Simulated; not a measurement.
# LiF with a Li vacancy: spectral function in the small cell's zone, part 3 of 3

Wanted: the spectral function A(k,E) of LiF with a Li vacancy along the parent's path.

DFT, r2SCAN, plane-wave PAW, default files, scalar-relativistic.

So far. Step 2 (The host crystal): At -2.1 GPa the cell is away from the equilibrium volume of this level: left free, it would shrink.

## Step 4: Effective bands (continued)

Shapes are the site's partial DOS without matrix elements, which overweights lines from ligand s bands. The intensity by emission energy less the core level's binding energy, zero at the Fermi level; read off at these points; values in % of the unpolarised maximum:

```csv
emission energy less the core level's binding energy (eV),F K,"F K, E along x","F K, E along y","F K, E along z"
-23.0,0.0252,0.0252,0.0250,0.0251
-22.0,0.0313,0.0314,0.0310,0.0313
-21.0,0.0426,0.0429,0.0420,0.0427
-20.0,0.0411,0.0413,0.0407,0.0411
-19.0,0.0380,0.0380,0.0378,0.0379
-18.0,0.0401,0.0400,0.0400,0.0400
-17.0,0.0444,0.0443,0.0443,0.0443
-16.0,0.0502,0.0501,0.0501,0.0501
-15.0,0.0577,0.0575,0.0576,0.0575
-14.0,0.0671,0.0669,0.0670,0.0670
-13.0,0.0792,0.0790,0.0791,0.0791
-12.0,0.0951,0.0949,0.0950,0.0949
-11.0,0.116,0.116,0.116,0.116
-10.0,0.146,0.145,0.146,0.145
-9.0,0.188,0.188,0.188,0.188
-8.0,0.253,0.252,0.252,0.252
-7.0,0.358,0.357,0.358,0.357
-6.0,0.550,0.549,0.549,0.549
-5.0,0.966,0.965,0.966,0.965
-4.0,2.28,2.28,2.28,2.28
-3.0,16.4,16.4,16.4,16.4
-2.0,53.7,53.8,53.7,53.5
-1.0,84.2,84.0,84.1,84.3
-0.7,99.1,99.1,98.4,99.4
0.0,38.0,37.0,37.2,36.8
1.0,2.74,2.71,2.71,2.71
```

Window up to 11.9 eV. Shell moments, by row:

```csv
element,shell,occupied states an atom,centre of occupied part (eV),rms width of occupied part (eV),centre up to the window's top (eV),rms width up to the window's top (eV)
F,2s,1.902,-20.65,1.475,-19.9,5.043
F,2p,5.758,-1.254,0.8365,-1.201,1.063
Li,2s,0.2233,-11.82,9.505,-0.7239,13.46
Li,2p*,0.04848,-1.431,0.7695,2.744,6.136
```

Shapes are the site's partial DOS without matrix elements, which overweights lines from ligand s bands. Emission peaks, by row:

| line | energy (eV) | height (%) |
| --- | --- | --- |
| F K | -2.15 | 54.3 |
| F K | -0.65 | 100 |
| F K, E along x | -2.15 | 54.43 |
| F K, E along x | -0.65 | 100 |
| F K, E along y | -2.15 | 54.16 |
| F K, E along y | -0.65 | 99.23 |
| F K, E along z | -2.15 | 54.29 |
| F K, E along z | -0.65 | 100.4 |

The spectra weight each projected shell by its atomic cross section (Dirac–Hartree–Slater) and angular factor, for unpolarised light with the analyser at 45° from the beam. Broadening, on top of any smearing of the DOS itself: a Gaussian of 0.35 eV and a Lorentzian of 0.2 eV plus 0.08 times the binding energy (full widths), Fermi edge at 300 K. Curves are cut 10 eV under the photon energy, above any shell that the free atom's threshold puts out of reach, or at the lower edge of the window: 11.2 eV at 21.2 eV, 23.1 eV at 150 eV, 23.1 eV at 1253.6 eV, 23.1 eV at 1486.7 eV and 23.1 eV at 5950 eV. A star in tables and legends marks shells that hold the states left over by the projection (0.6 % of the filled ones), a stand-in for orbitals that the files don't project on. Dipole terms alone, which is rough above 3 keV; no background, satellites or final-state effects.

How the area divides among the shells (%):

```csv
shell,21.2 eV,150 eV,1253.6 eV,1486.7 eV,5950 eV
F 2s,0.0,24.2,71.4,74.4,91.4
F 2p,99.7,75.7,28.6,25.5,8.6
```

Cross sections used, in Mb an electron:

```csv
shell,21.2 eV,150 eV,1253.6 eV,1486.7 eV,5950 eV
F 2s,-,0.17,0.0022,0.0014,3.0e-5
F 2p,2.0,0.16,2.3e-4,1.3e-4,6.9e-7
```

States with weight above 0.08 nearest the zero at Γ of the zone, within the window kept, -3.1 to 0.1 eV (levels that the program groups as degenerate share a row):

```
E (eV)  weight, total  spin
 -0.20           0.92    up
 -0.19           0.91    up
 -0.18           0.93    up
  0.02           0.88  down
  0.03           0.90  down
  0.04           0.90  down
```

States with weight above 0.08 nearest the zero at X of the zone, within the window kept, -3.1 to 0.1 eV (levels that the program groups as degenerate share a row):

```csv
E (eV),"weight, total",spin
-3.07,0.35,up
-3.05,0.62,up
-2.94,0.89,down
-1.18,0.09,up
-1.17,0.33,up
-1.16,0.83,up
-1.15,0.64,up
-1.03,0.43,down
-0.97,0.87,down
-0.94,0.47,down
```

States with weight above 0.08 nearest the zero at K of the zone, within the window kept, -3.1 to 0.1 eV (levels that the program groups as degenerate share a row):

```
E (eV)  weight, total  spin
 -1.68           0.65    up
 -1.62           0.39  down
 -1.48           0.45  down
 -1.03           0.11    up
 -0.90           0.68    up
 -0.88           0.12  down
 -0.84           0.11    up
 -0.78           0.25  down
 -0.73           0.45  down
 -0.65           0.12  down
```

The largest force component on a free atom is 0.007 eV/Å, so the atoms are at rest for these settings too. At the Fermi level the DOS is 10.25 states/eV a cell, and on the broadened curves F 2p holds 100 % of the total there.

## Step 5: Summary of results

```yaml
least_gap_of_the_main_run_on_its_meshes_and_path: under 0.05 eV or none
weight_of_the_stored_levels_near_the_edges_6_ev_each_way_at_most_held_by_levels_of_under_half_a_state: 41 %, in 21.6 levels a point
strongest_listed_peak_within_13_ev_of_the_zero_at_1486p7_ev: 0.6 eV binding, mostly F 2p
strongest_listed_peak_within_13_ev_of_the_zero_at_21p2_ev: 0.6 eV binding, mostly F 2p
```

What this shows: In LiF with a Li vacancy, 34 % of the unfolded weight of the stored levels near the edges (6 eV each way at most) lies in levels of weight 0.8 or more, which follow one band of the small cell, and 41 % in levels under 0.5 (counting the strongest levels, 40 or so a point); close or degenerate levels can share a band's weight without a visible splitting, and the cell has no clear gap on its mesh. At 21.2 eV the valence spectrum has its highest listed peaks within 10.8 eV at 0.6 eV (F 2p) and 2.2 eV (F 2p). At 1486.7 eV the valence spectrum has its highest listed peaks within 13 eV at 0.6 eV (F 2p) and 2.2 eV (F 2p), and the deeper F 2s line at 20.8 eV is higher still. The shell named is the one with most of the intensity, cross sections included, not always the one with most states there. In the main run, from 1486.7 eV towards hard X-rays the F 2s share grows by 17 points, as its cross section falls more slowly with photon energy than those of the shells it gains on. The state is magnetic, reached from one typed start; no other magnetic start was tried. The k-mesh is coarse for a metal, so the DOS at the Fermi level and fine peaks carry mesh artefacts. r²SCAN tends to overstate moments in itinerant metals. Point labels of the unfolded spectra are those of the small cell's ideal zone; band tables of other cells use their own zones, and a strained cell shifts the points a little. One cell of 23 atoms and one direction of each star were sampled; over many such cells the split levels would merge into broadened bands.

What the underlying runs cost (cutoff 500 eV), all on 8 threads of Arm Neoverse N1, shared host:

| run | level | formula | atoms | k-mesh | wall time |
| --- | --- | --- | --- | --- | --- |
| SCF | r2SCAN | LiF | 2 | 10×10×10 | 0.7 s |
| relaxation of atoms | r2SCAN, spin-polarised | Li11F12 | 23 | 4×4×4 | 2.9 min |
| SCF, states at listed k-points and DOS | r2SCAN, spin-polarised | Li11F12 | 23 | 4×4×4 | 81 s |

[Logs are printed without paths, hosts, clocks, repeated set-up lines and the standing remarks that a program may print on its own settings, such as how far it seeks lower states.]

[Hosts, paths, dates, database ids (printed as entryN), source tags and the programs' standing remarks are cut or masked in the printed files.]

[Maps of the electrostatic potential energy from the program leave out the sawtooth potential of an applied field or a dipole correction, so their vacuum need not be flat; work functions include it.]
